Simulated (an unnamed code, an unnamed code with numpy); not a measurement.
# Carriers in ZrO2, part 4 of 4

How do electrons and holes move in ZrO2? Find the band edges, their curvature and the transport coefficients against doping.

unnamed code; DFT PBEsol, scalar-relativistic, plane waves, PAW; PAW set soft_1.

So far. Step 5 (Band mesh and path): On this path the gap is indirect, 4.01 eV, with the valence top between M and Γ and the conduction bottom at Γ. The least direct gap is 4.12 eV. Step 7 (Effective masses): The refined gap is 4.004 eV, 20 meV under the value on the ground-state mesh, which misses an extremum.

## Step 8: Boltzmann transport at constant relaxation time (continued)

Mean of the diagonal. Table of Seebeck coefficient by p-type doping:

```
p-type doping (cm^-3)  300 K (μV/K)  600 K (μV/K)  900 K (μV/K)
               1.0e17           989          1077          1118
               1.0e18           790           879           919
               3.0e18           696           784           824
               1.0e19           592           680           721
               3.0e19           498           586           626
               1.0e20           395           482           522
               3.0e20           303           388           428
               1.0e21           207           286           325
```

The density of states has structure finer than the step of the table below, so its rows give means over 0.25 eV, whole bins alone (the curve runs from -1.5 to 5.5 eV). Peaks (eV: height): -1.300: 6.62, -0.980: 8.48, -0.260: 7.36, 4.820: 9.95, 5.260: 14.3.

The density of states by energy, zero at the valence-band maximum; means over each step:

```
energy (eV)  density of states (states/eV/cell)
      -1.25                                5.71
      -1.00                                6.91
      -0.75                                5.77
      -0.50                                6.37
      -0.25                                6.73
       0.00                                1.61
       0.25                                   0
       0.50                                   0
       0.75                                   0
       1.00                                   0
       1.25                                   0
       1.50                                   0
       1.75                                   0
       2.00                                   0
       2.25                                   0
       2.50                                   0
       2.75                                   0
       3.00                                   0
       3.25                                   0
       3.50                                   0
       3.75                                   0
       4.00                              0.0482
       4.25                               0.280
       4.50                                2.95
       4.75                                7.86
       5.00                                8.77
       5.25                                10.6
```

Settings: bands on 14×14×10 points, 1388 star functions (5 a point), sums on 81×81×55; no shift of the gap.

The thermal density-of-states mass of electrons, 0.88 mₑ, agrees with 0.89 mₑ from the curvature and the valley count.

## Step 9: Outcome

| Quantity | Value |
| --- | --- |
| gap | 4.004 eV, indirect |
| valence-band maximum | Γ–M at 0.43 |
| conduction-band minimum | Γ |
| electron masses (mₑ) | 0.573, 0.573, 2.15 |
| hole masses (mₑ) | 0.69, 2.3, 14.1 |
| hole valleys | 4 |
| Seebeck coefficient at 300 K, n-type 1e19 cm⁻³ (x, y, z) | -280, -280, -289 µV/K |
| Seebeck coefficient at 300 K, p-type 1e19 cm⁻³ (x, y, z) | 609, 609, 559 µV/K |

What this shows: ZrO2 has an indirect gap of 4.00 eV at this level, from Γ–M at 0.43 to Γ, with conductivity masses of 0.76 mₑ (from the curvature) for electrons and 1.5 mₑ for holes. The conduction valley is strongly anisotropic: its heaviest mass is 3.8 times its lightest. At 1e20 cm⁻³ and 300 K the power factor over τ is larger for holes, by a factor of 5.4; equal relaxation times are assumed, which favours heavy bands. Between 1e17 and 1e18 cm⁻³ the Seebeck coefficient of holes falls by 198 µV/K, the (k/e) ln 10 = 198 µV/K a decade of a non-degenerate gas. Semilocal functionals usually give gaps that are too small, and light masses that are too light along with them. Spin–orbit coupling is left out, which can shift and split bands of the heavier elements. A valley off the symmetry points is so flat that its masses mean little at room temperature. The PAW files were made for PBE, whichever functional acts on the valence electrons.

Measured cost of this study's runs, whether or not they are used above (unnamed code, ZrO2, 6 atoms, cutoff 600 eV), all on 8 threads of Arm Neoverse V1, shared host:

| run | level | k-mesh | dense mesh | runs | wall time |
| --- | --- | --- | --- | --- | --- |
| SCF | PBEsol | 6×6×4 | – | 1 | 2.7 s |
| cell relaxation | PBEsol | 6×6×4 | – | 2 | 5.5 to 7 s each |
| SCF, dense-mesh levels and bands, from a saved state | PBEsol | 6×6×4 | 14×14×10 | 1 | 6.7 s |
| SCF and states at listed k-points, from a saved state | PBEsol | 6×6×4 | – | 2 | 1.7 to 5.8 s each |
| relaxation of atoms and states at listed k-points | PBEsol | 4×4×4 | – | 6 | 3.3 to 4.3 s each |
| DFPT phonons | PBEsol | 6×6×4 | – | 1 | 44 s |
| SCF | r2SCAN | 6×6×4 | – | 1 | 2.9 s |
| SCF, dense-mesh levels and bands, from a saved state | r2SCAN | 6×6×4 | 12×12×8 | 1 | 6.8 s |
| SCF and states at listed k-points, from a saved state | r2SCAN | 6×6×4 | – | 3 | 2.4 to 8.2 s each |

Each time is that of one step. Some steps read the files of earlier runs, which need not all be listed here.

[Launcher and loader lines and one remark on files are left out of these logs.]

[Logs are printed without paths, hosts, clocks, repeated set-up lines and the standing remarks that a program may print on its own settings, such as how far it seeks lower states.]

[Hosts, paths, dates, database ids (printed as entryN), source tags and the programs' standing remarks are cut or masked in the printed files.]
